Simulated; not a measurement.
**Si3N4 (P6_3/m): Cd_Si, q = +1**

Aim: the structure, spin and electronic states of Cd_Si in Si3N4 (P6_3/m) with charge +1. The model is a cell of 126 host atoms with 1 Si taken out and 1 Cd put in.

Program: an electronic-structure code. Level of theory: plane-wave PAW DFT, PBEsol; relaxation and single points of a defect supercell at fixed charge in a uniform background. Results are calculated unless marked as measured.

## 1. Starting point

The cell holds 126 atoms: 53 Si, 72 N and 1 Cd. Its edges and angles: a = 13.206 Å, b = 13.206 Å, c = 8.731 Å, α = 90.0°, β = 90.0°, γ = 120.0°. It derives from Si3N4 (space group P6_3/m). Nearest the centre at fractional (0.353, 0.473, 0.583): Cd44 at 0.00 Å, N62 at 1.73 Å, N113 at 1.74 Å, N71 at 1.74 Å, N67 at 1.74 Å, Si86 at 2.91 Å, Si2 at 2.91 Å, Si56 at 3.00 Å. The cell carries charge +1.

The host's dielectric constants go in as inputs: (4.29, 4.29, 4.37) for the electrons alone, (8.29, 8.29, 8.25) with the ions, from a response run on this crystal (DFPT, PBEsol) at that run's own cell.

The cell's shortest repeat is 8.7 Å.

The run is spin-polarised, with the moment locked to 1 μB.

## 2. Relaxing the atoms, PBEsol

Each atom starts 0.05 Å or so off its site in a random direction: a symmetric start keeps its symmetry, and would miss off-centre moves and Jahn–Teller distortions. Forces are taken at one point at (¼, ¼, ¼). The cell holds 1 electron fewer than the neutral one, with a uniform background that keeps it neutral on the whole. The electron count is odd, so at least one spin is unpaired; this run locks the moment at 1 μB.

Contents of qp1_M1.relax/input.yaml:

```yaml
crystal:
  lattice:
    - [11.43668588, 6.60297367, 0.0]
    - [-11.43668588, 6.60297367, 0.0]
    - [0.0, 0.0, 2.91025578]
  atoms:
    - { symbol: Si, position: [0.01950046, 0.80655545, 0.75] }
    - { symbol: Si, position: [0.3528338, 0.47322211, 0.75] }
    - { symbol: Si, position: [0.68616713, 0.13988878, 0.75] }
    - { symbol: Si, position: [0.21294502, 0.01950046, 0.25] }
    - { symbol: Si, position: [0.54627835, 0.68616713, 0.25] }
    - { symbol: Si, position: [0.87961168, 0.3528338, 0.25] }
    - { symbol: Si, position: [0.13988878, 0.45372165, 0.25] }
    - { symbol: Si, position: [0.47322211, 0.12038832, 0.25] }
    - { symbol: Si, position: [0.80655545, 0.78705498, 0.25] }
    - { symbol: Si, position: [0.19344455, 0.21294502, 0.75] }
    - { symbol: Si, position: [0.52677789, 0.87961168, 0.75] }
    - { symbol: Si, position: [0.86011122, 0.54627835, 0.75] }
    - { symbol: Si, position: [0.12038832, 0.6471662, 0.75] }
    - { symbol: Si, position: [0.45372165, 0.31383287, 0.75] }
    - { symbol: Si, position: [0.78705498, 0.98049954, 0.75] }
    - { symbol: Si, position: [0.31383287, 0.86011122, 0.25] }
    - { symbol: Si, position: [0.6471662, 0.52677789, 0.25] }
    - { symbol: Si, position: [0.98049954, 0.19344455, 0.25] }
    - { symbol: "N", position: [0.0, 0.66666667, 0.75] }
    - { symbol: "N", position: [0.33333333, 0.33333333, 0.75] }
    - { symbol: "N", position: [0.66666667, 0.0, 0.75] }
    - { symbol: "N", position: [0.0, 0.33333333, 0.25] }
    - { symbol: "N", position: [0.33333333, 0.0, 0.25] }
    - { symbol: "N", position: [0.66666667, 0.66666667, 0.25] }
    - { symbol: "N", position: [0.21345843, 0.45653274, 0.75] }
    - { symbol: "N", position: [0.54679176, 0.12319941, 0.75] }
    - { symbol: "N", position: [0.8801251, 0.78986608, 0.75] }
    - { symbol: "N", position: [0.09025902, 0.8801251, 0.25] }
    - { symbol: "N", position: [0.42359235, 0.54679176, 0.25] }
    - { symbol: "N", position: [0.75692569, 0.21345843, 0.25] }
    - { symbol: "N", position: [0.12319941, 0.57640765, 0.25] }
    - { symbol: "N", position: [0.45653274, 0.24307431, 0.25] }
    - { symbol: "N", position: [0.78986608, 0.90974098, 0.25] }
    - { symbol: "N", position: [0.21013392, 0.09025902, 0.75] }
    - { symbol: "N", position: [0.54346726, 0.75692569, 0.75] }
    - { symbol: "N", position: [0.87680059, 0.42359235, 0.75] }
    - { symbol: "N", position: [0.1198749, 0.21013392, 0.25] }
    - { symbol: "N", position: [0.45320824, 0.87680059, 0.25] }
    - { symbol: "N", position: [0.78654157, 0.54346726, 0.25] }
    - { symbol: "N", position: [0.24307431, 0.78654157, 0.75] }
    - { symbol: "N", position: [0.57640765, 0.45320824, 0.75] }
    - { symbol: "N", position: [0.90974098, 0.1198749, 0.75] }
  supercell: [1, 1, 3]
  defects: [{ substitution: { at: 43, symbol: Cd } }]
total_charge: 1
basis:
  ecutwfc: 420
  xc_grid: 2
hamiltonian:
  xc: pbesol
  pseudopotentials: { kind: paw, paw: { folder: soft_1 }, xc_functional: pbe }
kpoints:
  mp_grid: { grid: [1, 1, 1], shift: [0.25, 0.25, 0.25] }
magnetization:
  spin_polarized: true
  initial_magnetization: 1
  spin_locking: { lock_magnetization: hard }
scf:
  occupations: { method: fixed }
  max_iter: 80
output:
  forces: true
  charged_corrections: { epsilon: [4.29, 4.29, 4.37], static_epsilon: [8.29, 8.29, 8.25] }
relax:
  f_tol: 0.02
  max_steps: 80
  random_displacement: { amplitude: 0.05, seed: 8744 }
checkpoint:
  write: "../qp1_M1.relax.run"
  compress: false
  write_wavefunctions: true
  write_every: 100000
```

Command:

```sh
$ dft run input.yaml --threads 8 --pin off --max-ram 15073MiB --backend cpu --events-out ev --progress --plain --runs-dir out
```

Numbers of over 12 decimals in the logs are rounded to 6 here.

Output:

```text
[... repeated set-up lines and file paths are left out, and long positions are rounded to six places ...]
Engine: dft, aarch64-unknown-linux-gnu
Pseudopotentials: kind: paw
Pseudopotential: Si, paw, valence charge 4, recommended cutoff 420 eV (normal), soft_1/Si.paw
Pseudopotential: N, paw, valence charge 5, recommended cutoff 420 eV (normal), soft_1/N.paw
Pseudopotential: Cd, paw, valence charge 20, recommended cutoff 420 eV (normal), soft_1/Cd.paw
Functional definition: PBEsol
  exchange = pbesol_x
  correlation = pbesol_c
Crystal: 126 atoms, lattice volume = 1318.628 Å³
Basis set: ecut = 420 eV, 25805 PW (Γ), exchange–correlation on 180×180×120 points (8 copies of the dense FFT grid, shifted against one another)
Bands: 422, of which v1, the nominal top of the filled ones, is band 296 counted from 1 (295 counted from 0)
Symmetry: 1 space group operations
k-points: 1
Non-local potential: Si, projectors of the file, l = 0: 2, l = 1: 2, l = 2: 1
Non-local potential: N, projectors of the file, l = 0: 2, l = 1: 2, l = 2: 1
Non-local potential: Cd, projectors of the file, l = 0: 3, l = 1: 2, l = 2: 2, l = 3: 1
PAW form: soft (Blöchl's): semilocal exchange-correlation on the pseudo side does not see the compensation charge
PAW frozen core: Si, regenerated for the run's functional, and the local potential with it (the file was generated under x = pbe(κ = 0.804, μ = 0.219515), c = pbe(β = 0.066725))
PAW frozen core: N, regenerated for the run's functional, and the local potential with it (the file was generated under x = pbe(κ = 0.804, μ = 0.219515), c = pbe(β = 0.066725))
PAW frozen core: Cd, regenerated for the run's functional, and the local potential with it (the file was generated under x = pbe(κ = 0.804, μ = 0.219515), c = pbe(β = 0.066725))
PAW one-centre angular grid: Si, 110 points (default); XC on 64 Gauss nodes
PAW one-centre angular grid: N, 110 points (default); XC on 64 Gauss nodes
PAW one-centre angular grid: Cd, 590 points (default); XC on 64 Gauss nodes
Initial density: superposition of atomic densities (chi_scale 0.1, normalization cell, long waves kept (reshape's long-wave potential 0.55 eV rms))
Starting moments: Σ|m| = 1 μB on 126 of 126 sites
Initial wavefunctions: pseudopotential atomic-orbital guess
Functional: x = pbesol(κ = 0.804, μ = 0.123457), c = pbesol(β = 0.046)
SCF iter   1: F=—  HF=-68617.409068 eV  |F-HF|=—  |Δ(HF+E_count)|=         —  Δρ=7.51e-2 (↑7.51e-2 ↓7.46e-2)  dr2=3.43e2  dr2_m=4.29e-2  M=1.000 μB ∫|m|=1.011 μB  β_m=0.30  ethr=3.10e-3  ⟨swp⟩=6.0  Hψ=3318  notcnv=0  defer=244
preconditioner: auto → Resta (q_TF=auto, 2.387 Å⁻¹)  ε∞=3.6  [insulator: Δε(μ)=0.023 eV  Ē_g=15.413 eV  n_scr=294 (ndim 8)  ℏωp=24.7 eV  f_vac=0.012  ε∞_Penn≈3.6]
spin=Collinear: Resta preconditioning applied to the charge; magnetization (m = ρ↑ − ρ↓) channel mixes plain (no charge-response kernel on spin).
SCF iter   2: F=—  HF=-68537.818274 eV  |F-HF|=—  |Δ(HF+E_count)|=    7.96e1  Δρ=3.88e-2 (↑3.88e-2 ↓3.87e-2)  dr2=8.12e1  dr2_m=1.14e-1  M=1.000 μB ∫|m|=1.302 μB  β_m=0.42  ethr=3.10e-3  ⟨swp⟩=3.5  Hψ=1468  notcnv=0  defer=247
SCF iter   3: F=—  HF=-68519.295363 eV  |F-HF|=—  |Δ(HF+E_count)|=    1.85e1  Δρ=2.24e-2 (↑1.98e-2 ↓2.24e-2)  dr2=4.03e1  dr2_m=8.08e-2  M=1.000 μB ∫|m|=1.415 μB  β_m=0.39  ethr=3.10e-3  ⟨swp⟩=3.5  Hψ=1200  notcnv=0  defer=249
SCF iter   4: F=—  HF=-68515.290113 eV  |F-HF|=—  |Δ(HF+E_count)|=    4.01e0  Δρ=1.28e-2 (↑1.22e-2 ↓1.28e-2)  dr2=5.93e0  dr2_m=3.62e-2  M=1.000 μB ∫|m|=1.141 μB  β_m=0.56  ethr=3.10e-3  ⟨swp⟩=3.0  Hψ=1311  notcnv=0  defer=247
SCF iter   5: F=—  HF=-68515.563095 eV  |F-HF|=—  |Δ(HF+E_count)|=   2.73e-1  Δρ=1.09e-2 (↑8.87e-3 ↓1.09e-2)  dr2=7.38e0  dr2_m=6.44e-2  M=1.000 μB ∫|m|=1.097 μB  β_m=0.44  ethr=1.00e-3  ⟨swp⟩=3.5  Hψ=1195  notcnv=0  defer=248
SCF iter   6: F=—  HF=-68514.538801 eV  |F-HF|=—  |Δ(HF+E_count)|=    1.02e0  Δρ=3.58e-3 (↑2.83e-3 ↓3.58e-3)  dr2=7.84e-1  dr2_m=1.22e-2  M=1.000 μB ∫|m|=1.103 μB  β_m=0.50  ethr=1.00e-3  ⟨swp⟩=3.0  Hψ=872  notcnv=0  defer=249
SCF iter   7: F=—  HF=-68514.481860 eV  |F-HF|=—  |Δ(HF+E_count)|=   5.69e-2  Δρ=2.09e-3 (↑1.22e-3 ↓2.09e-3)  dr2=1.65e-1  dr2_m=1.04e-2  M=1.000 μB ∫|m|=1.116 μB  β_m=0.49  ethr=1.33e-4  ⟨swp⟩=3.0  Hψ=1047  notcnv=0  defer=249
SCF iter   8: F=—  HF=-68514.490292 eV  |F-HF|=—  |Δ(HF+E_count)|=   8.43e-3  Δρ=1.98e-3 (↑1.14e-3 ↓1.98e-3)  dr2=1.63e-1  dr2_m=7.30e-3  M=1.000 μB ∫|m|=1.148 μB  β_m=0.47  ethr=2.80e-5  ⟨swp⟩=3.5  Hψ=1048  notcnv=0  defer=249
SCF iter   9: F=—  HF=-68514.493690 eV  |F-HF|=—  |Δ(HF+E_count)|=   3.40e-3  Δρ=1.17e-3 (↑1.17e-3 ↓1.11e-3)  dr2=1.02e-1  dr2_m=3.84e-3  M=1.000 μB ∫|m|=1.181 μB  β_m=0.43  ethr=2.75e-5  ⟨swp⟩=3.0  Hψ=1045  notcnv=0  defer=249
SCF iter  10: F=—  HF=-68514.495387 eV  |F-HF|=—  |Δ(HF+E_count)|=   1.70e-3  Δρ=6.91e-4 (↑6.91e-4 ↓5.61e-4)  dr2=1.81e-2  dr2_m=1.45e-3  M=1.000 μB ∫|m|=1.202 μB  β_m=0.47  ethr=1.73e-5  ⟨swp⟩=2.0  Hψ=603  notcnv=0  defer=249
SCF iter  11: F=—  HF=-68514.499347 eV  |F-HF|=—  |Δ(HF+E_count)|=   3.96e-3  Δρ=6.08e-4 (↑6.08e-4 ↓2.73e-4)  dr2=1.11e-2  dr2_m=1.56e-3  M=1.000 μB ∫|m|=1.283 μB  β_m=0.51  ethr=3.06e-6  ⟨swp⟩=2.0  Hψ=1042  notcnv=0  defer=249
SCF iter  12: F=—  HF=-68514.502142 eV  |F-HF|=—  |Δ(HF+E_count)|=   2.79e-3  Δρ=3.61e-4 (↑3.45e-4 ↓3.61e-4)  dr2=4.40e-3  dr2_m=1.13e-3  M=1.000 μB ∫|m|=1.322 μB  β_m=0.61  ethr=1.88e-6  ⟨swp⟩=2.0  Hψ=884  notcnv=0  defer=249
SCF iter  13: F=—  HF=-68514.503955 eV  |F-HF|=—  |Δ(HF+E_count)|=   1.81e-3  Δρ=6.38e-4 (↑6.38e-4 ↓5.20e-4)  dr2=1.66e-2  dr2_m=2.58e-3  M=1.000 μB ∫|m|=1.477 μB  β_m=0.56  ethr=7.44e-7  ⟨swp⟩=2.0  Hψ=1286  notcnv=0  defer=249  recentre
SCF iter  14: F=—  HF=-68514.504479 eV  |F-HF|=—  |Δ(HF+E_count)|=   5.23e-4  Δρ=5.36e-4 (↑4.05e-4 ↓5.36e-4)  dr2=1.02e-2  dr2_m=1.68e-3  M=1.000 μB ∫|m|=1.414 μB  β_m=0.62  ethr=7.44e-7  ⟨swp⟩=2.0  Hψ=1056  notcnv=0  defer=249
SCF iter  15: F=—  HF=-68514.507684 eV  |F-HF|=—  |Δ(HF+E_count)|=   3.21e-3  Δρ=5.13e-4 (↑4.22e-4 ↓5.13e-4)  dr2=1.16e-2  dr2_m=1.32e-3  M=1.000 μB ∫|m|=1.561 μB  β_m=0.35  ethr=7.44e-7  ⟨swp⟩=2.5  Hψ=1193  notcnv=0  defer=249
SCF iter  16: F=—  HF=-68514.508841 eV  |F-HF|=—  |Δ(HF+E_count)|=   1.16e-3  Δρ=3.74e-4 (↑3.74e-4 ↓2.64e-4)  dr2=5.90e-3  dr2_m=7.32e-4  M=1.000 μB ∫|m|=1.657 μB  β_m=0.26  ethr=7.44e-7  ⟨swp⟩=2.0  Hψ=1190  notcnv=0  defer=249
SCF iter  17: F=—  HF=-68514.508373 eV  |F-HF|=—  |Δ(HF+E_count)|=   4.68e-4  Δρ=5.21e-4 (↑5.21e-4 ↓2.28e-4)  dr2=7.90e-3  dr2_m=1.27e-3  M=1.000 μB ∫|m|=1.768 μB  β_m=0.61  ethr=7.44e-7  ⟨swp⟩=2.5  Hψ=1196  notcnv=0  defer=249
[...]
SCF iter   3: F=—  HF=-68526.395941 eV  |F-HF|=—  |Δ(HF+E_count)|=   1.67e-4  Δρ=1.44e-4 (↑7.35e-5 ↓1.44e-4)  dr2=5.10e-4  dr2_m=5.96e-5  M=1.000 μB ∫|m|=2.624 μB  β_m=0.25  ethr=3.70e-7  ⟨swp⟩=2.0  Hψ=824  notcnv=0  defer=244
SCF iter   4: F=—  HF=-68526.395897 eV  |F-HF|=—  |Δ(HF+E_count)|=   4.33e-5  Δρ=9.08e-5 (↑5.06e-5 ↓9.08e-5)  dr2=3.26e-4  dr2_m=2.07e-5  M=1.000 μB ∫|m|=2.622 μB  β_m=0.23  ethr=8.62e-8  ⟨swp⟩=1.5  Hψ=821  notcnv=0  defer=244
SCF iter   5: F=—  HF=-68526.395881 eV  |F-HF|=—  |Δ(HF+E_count)|=   1.60e-5  Δρ=2.35e-5 (↑2.06e-5 ↓2.35e-5)  dr2=1.40e-5  dr2_m=2.02e-6  M=1.000 μB ∫|m|=2.624 μB  β_m=0.28  ethr=5.51e-8  ⟨swp⟩=2.0  Hψ=959  notcnv=0  defer=244
SCF iter   6: F=—  HF=-68526.395440 eV  |F-HF|=—  |Δ(HF+E_count)|=   4.41e-4  Δρ=1.48e-5 (↑1.05e-5 ↓1.48e-5)  dr2=4.89e-6  dr2_m=9.17e-7  M=1.000 μB ∫|m|=2.624 μB  β_m=0.41  ethr=2.37e-9  ⟨swp⟩=2.0  Hψ=1045  notcnv=0  defer=244
SCF iter   7: F=—  HF=-68526.395440 eV  |F-HF|=—  |Δ(HF+E_count)|=   1.10e-8  Δρ=8.03e-6 (↑3.82e-6 ↓8.03e-6)  dr2=1.38e-6  dr2_m=2.66e-7  M=1.000 μB ∫|m|=2.624 μB  β_m=0.48  ethr=8.28e-10  ⟨swp⟩=2.0  Hψ=1189  notcnv=0  defer=244
SCF iter   8: F=—  HF=-68526.395440 eV  |F-HF|=—  |Δ(HF+E_count)|=   3.86e-8  Δρ=2.73e-6 (↑2.48e-6 ↓2.73e-6)  dr2=2.39e-7  dr2_m=4.68e-8  M=1.000 μB ∫|m|=2.624 μB  β_m=0.49  ethr=2.34e-10  ⟨swp⟩=2.0  Hψ=1043  notcnv=0  defer=244
iter 9 did not close the SCF: its close was put off for a magnetic moment that had not settled (scf_convergence_deferred on its scf_iter line)
SCF iter   9: F=-68526.395440 eV  HF=-68526.395440 eV  |F-HF|=2.90e-8  |Δ(HF+E_count)|=   1.13e-8  Δρ=1.49e-6 (↑1.28e-6 ↓1.49e-6)  dr2=6.29e-8  dr2_m=1.26e-8  M=1.000 μB ∫|m|=2.624 μB  β_m=0.56  ethr=1.69e-11  ⟨swp⟩=4.0  Hψ=2010  notcnv=0
iter 10 did not close the SCF: its close was put off for a magnetic moment that had not settled (scf_convergence_deferred on its scf_iter line)
SCF iter  10: F=-68526.395440 eV  HF=-68526.395440 eV  |F-HF|=2.12e-8  |Δ(HF+E_count)|=   1.39e-8  Δρ=8.95e-7 (↑8.07e-7 ↓8.95e-7)  dr2=3.08e-8  dr2_m=3.97e-9  M=1.000 μB ∫|m|=2.624 μB  β_m=0.50  ethr=1.06e-11  ⟨swp⟩=2.0  Hψ=1982  notcnv=0
iter 11 did not close the SCF: its close was put off for a magnetic moment that had not settled (scf_convergence_deferred on its scf_iter line)
SCF iter  11: F=-68526.395440 eV  HF=-68526.395440 eV  |F-HF|=1.84e-8  |Δ(HF+E_count)|=   1.66e-9  Δρ=9.48e-7 (↑3.40e-7 ↓9.48e-7)  dr2=2.36e-8  dr2_m=3.14e-9  M=1.000 μB ∫|m|=2.624 μB  β_m=0.44  ethr=5.22e-12  ⟨swp⟩=1.5  Hψ=1923  notcnv=0
SCF iter  12: F=-68526.395440 eV  HF=-68526.395440 eV  |F-HF|=1.00e-9  |Δ(HF+E_count)|=  7.28e-11  Δρ=3.16e-7 (↑2.55e-7 ↓3.16e-7)  dr2=2.59e-9  dr2_m=5.64e-10  M=1.000 μB ∫|m|=2.624 μB  ethr=3.99e-12  ⟨swp⟩=1.5  Hψ=1674  notcnv=0
SCF 9 converged in 12 iterations: F = -68526.395440 eV  dr2 = 2.59e-9
relax step   9: F+E_penalty+E_count = -68526.39544002 eV  Δ(F+E_penalty+E_count) = -5.158e-5 eV  max|allowed force component| = 1.415e-2 eV/Å  Δτ_max = 0.0033 Å  (12 SCF iters, accepted)
NSCF: frozen V_eff on 1 k-points
the band table was solved once a step of the walk had ended and its energy, with any forces and stress, was formed, with the checks that follow a solve (4438 applications of the Hamiltonian). They found nothing against the state; [...]
SCF converged after 12 iterations
Stability checked in part: among states of this total moment the steps that led to this state did not find it unstable. No probe was made; neither looks for a lower state of another moment (fixed_total_moment; see scf.lower_state_search)
Magnetization: 1.0000 μB (296.0000 up, 295.0000 down)
Absolute magnetization: 2.6357 μB (∫|ρ↑−ρ↓|, with the PAW one-centre terms)
Spin contamination: 0.9449 ħ² per cell (⟨S²⟩ above its minimum at these occupations)
Per-site moments (μB) at R_I (Å): [(-4.9769438766642564e-5, 0.711949), (-0.000185956, 0.686050), (-0.000143499, 0.711018), [... 123 left out ...]
Free energy (F): -68526.395440 eV
Harris-Foulkes:  -68526.395440 eV  (|F-HF|=1.00e-9)
Internal energy: -68526.395440 eV  (E = F + TS)
E sigma→0 (E₀):  -68526.395440 eV
Fermi energy:    7.989565 (↑ 7.957903, ↓ 7.989565) eV
--- Per-component energies (eV) ---
  E_band       = 45.610693
  E_kinetic    = 12344.259860
  E_local      = -22993.054456  (includes V_loc(G=0)·N_el)
  E_nonlocal   = 3780.032555
  E_hartree    = 8666.852624
  E_xc         = -7466.732545
  E_vxc        = -8270.333557  (∫ρ·V_xc dr)
  E_paw        = -39325.151369  (= ΣΔE_a)
  E_vpaw       = -2149.065129  (= ΣTr[D̂ρ^β])
  E_aug_tail   = 0.065063  (compensation charges beyond the density's cutoff)
  E_ewald      = -23536.704963
  E_core_change = 4.037793  (= ΣΔE_core)
  E_smearing   = -0.000000  (= −TS)
  E_closure    = -0.000000  (closes the sum)
  E_deformation_potential = 16.392671  (in the stress; not in F)
  Σ components = -68526.395440   (vs F -68526.395440, Δ=0.00e0)
--- Forces (eV/Å), atoms counted from 1 ---
  atom   1  Si     0.00217868     0.00143606     0.00077737
  atom   2  Si    -0.00057994    -0.00410374     0.00049356
  [... 41 atoms left out ...]
  atom  44  Cd    -0.00469149     0.00217703    -0.00058000
  [... 2 atoms left out ...]
  atom  47  Si    -0.01015110     0.00103237    -0.00765732
  [... 4 atoms left out ...]
  atom  52  Si    -0.00671617     0.00634277     0.00079660
  [... 3 atoms left out ...]
  atom  56  Si     0.00665059    -0.00180638    -0.00591675
  [... 5 atoms left out ...]
  atom  62  N      0.00056197     0.00221542     0.00438429
  [... 4 atoms left out ...]
  atom  67  N     -0.00023725     0.00472294    -0.00038240
  [... 3 atoms left out ...]
  atom  71  N      0.00276216     0.00226143     0.00125453
  [... 14 atoms left out ...]
  atom  86  Si    -0.00435246    -0.01128321     0.01089259
  [... 26 atoms left out ...]
  atom 113  N     -0.00537925    -0.00180095     0.00069868
  [... 13 atoms left out ...]
  max |Σ_I F_I| component: 1.21e-5 eV/Å
--- Charged-cell corrections in eV (Makov–Payne, q = +1.000 e, ε = [8.290, 8.290, 8.250]) ---
  F (periodic)     = -68526.395440  (uncorrected; the corrections below are reported, never added to it)
  E_corr1          = +0.218289  (monopole, q²α_M/2ε̄L, of the cell on which ε is isotropic)
  F Makov-Payne    = -68526.177151  (F + E_corr1; no measured alignment; for a localised charge, not one spread in a band: unchecked)
  no potential alignment in this run, which stands beside a crystal: run the host's input off dft write-host-input, and read the two finished runs by dft place-levels (neither reads a slab, a wire or a sheet, whose cell leaves a vacuum)
--- Band table (eV) ---
  k-point 0 ↑: bands = ["-92.4333", "-53.5598", "-53.5527", "-53.5419", [... 414 left out ...] "17.2768", "17.3088", "17.3593", "17.3744"]
  k-point 0 ↓: bands = ["-92.3993", "-53.5428", "-53.5154", "-53.4967", [... 414 left out ...] "17.2832", "17.3147", "17.3645", "17.3800"]
--- Relaxed structure (9 steps of the walk, 9 accepted, 0 SCFs on fresh bases) ---
  F+E_penalty+E_count = -68526.39544002 eV   max|allowed force component| = 1.415e-2 eV/Å
  atoms:
    - { symbol: Si, position: [0.019420, 0.805695, 0.249001] }
    - { symbol: Si, position: [0.352549, 0.476192, 0.247759] }
    [... 41 atoms left out ...]
    - { symbol: Cd, position: [0.356215, 0.475639, 0.583159] }
    [... 2 atoms left out ...]
    - { symbol: Si, position: [0.554962, 0.693763, 0.413044] }
    [... 4 atoms left out ...]
    - { symbol: Si, position: [0.185558, 0.200136, 0.583849] }
    [... 3 atoms left out ...]
    - { symbol: Si, position: [0.459802, 0.309991, 0.584065] }
    [... 5 atoms left out ...]
    - { symbol: N, position: [0.329105, 0.307492, 0.583289] }
    [... 4 atoms left out ...]
    - { symbol: N, position: [0.186697, 0.445128, 0.583673] }
    [... 3 atoms left out ...]
    - { symbol: N, position: [0.438503, 0.560654, 0.388019] }
    [... 14 atoms left out ...]
    - { symbol: Si, position: [0.352809, 0.476132, 0.918850] }
    [... 26 atoms left out ...]
    - { symbol: N, position: [0.438846, 0.559972, 0.778535] }
    [... 13 atoms left out ...]
```

Run time: 9.8 min. Hardware: 8 threads of Arm Neoverse V1, shared host; peak memory 5.8 GiB; 76 min of CPU time.

Relaxation path:

```
step  energy less that of the first step (eV)  largest force component (eV/Å)
   1                                   0.0000                         14.6674
   2                                  -8.7172                          5.2761
   3                                 -11.8012                          0.5096
   4                                 -11.8405                          0.4822
   5                                 -11.8807                          0.1058
   6                                 -11.8850                          0.0727
   7                                 -11.8861                          0.0488
   8                                 -11.8864                          0.0282
   9                                 -11.8865                          0.0141
```

The atoms that moved most (Å, from the sites as typed, ahead of the random displacement, the mean shift of all atoms taken out):

```
atom      dx      dy      dz  length
 N71   0.010   0.191  -0.254   0.318
 N62   0.246  -0.198  -0.004   0.315
N113   0.022   0.189   0.245   0.310
 N67  -0.177  -0.251  -0.001   0.307
 N76   0.024  -0.158   0.000   0.160
Si52   0.055  -0.136   0.001   0.146
 N35   0.007   0.129  -0.030   0.133
N119   0.006   0.128   0.031   0.132
```

The largest force component ends at 0.0142 eV/Å, within the tolerance of 0.02 eV/Å. The energy fell by 11.89 eV, counted from the randomly displaced start.

Neighbours of Cd44 at the end:

```
atom  distance (Å)
 N71         2.031
N113         2.031
 N62         2.065
 N67         2.067
 Si2         2.929
Si86         2.931
 N83         3.063
Si56         3.106
Si47         3.136
Si89         3.139
```

(Part 1 of 2 ends here.)

[Logs are printed without paths, hosts, clocks, repeated set-up lines and the standing remarks that a program may print on its own settings, such as how far it seeks lower states.]

[Hosts, paths, dates, database ids (printed as entryN), source tags and the programs' standing remarks are cut or masked in the printed files.]

[A defect's name tells the site on which it was built; relaxed atoms can leave that site.]

[For some hosts the program warned that the k-mesh of the response run may be too coarse for force constants and the static dielectric constant; such warnings are not shown here.]
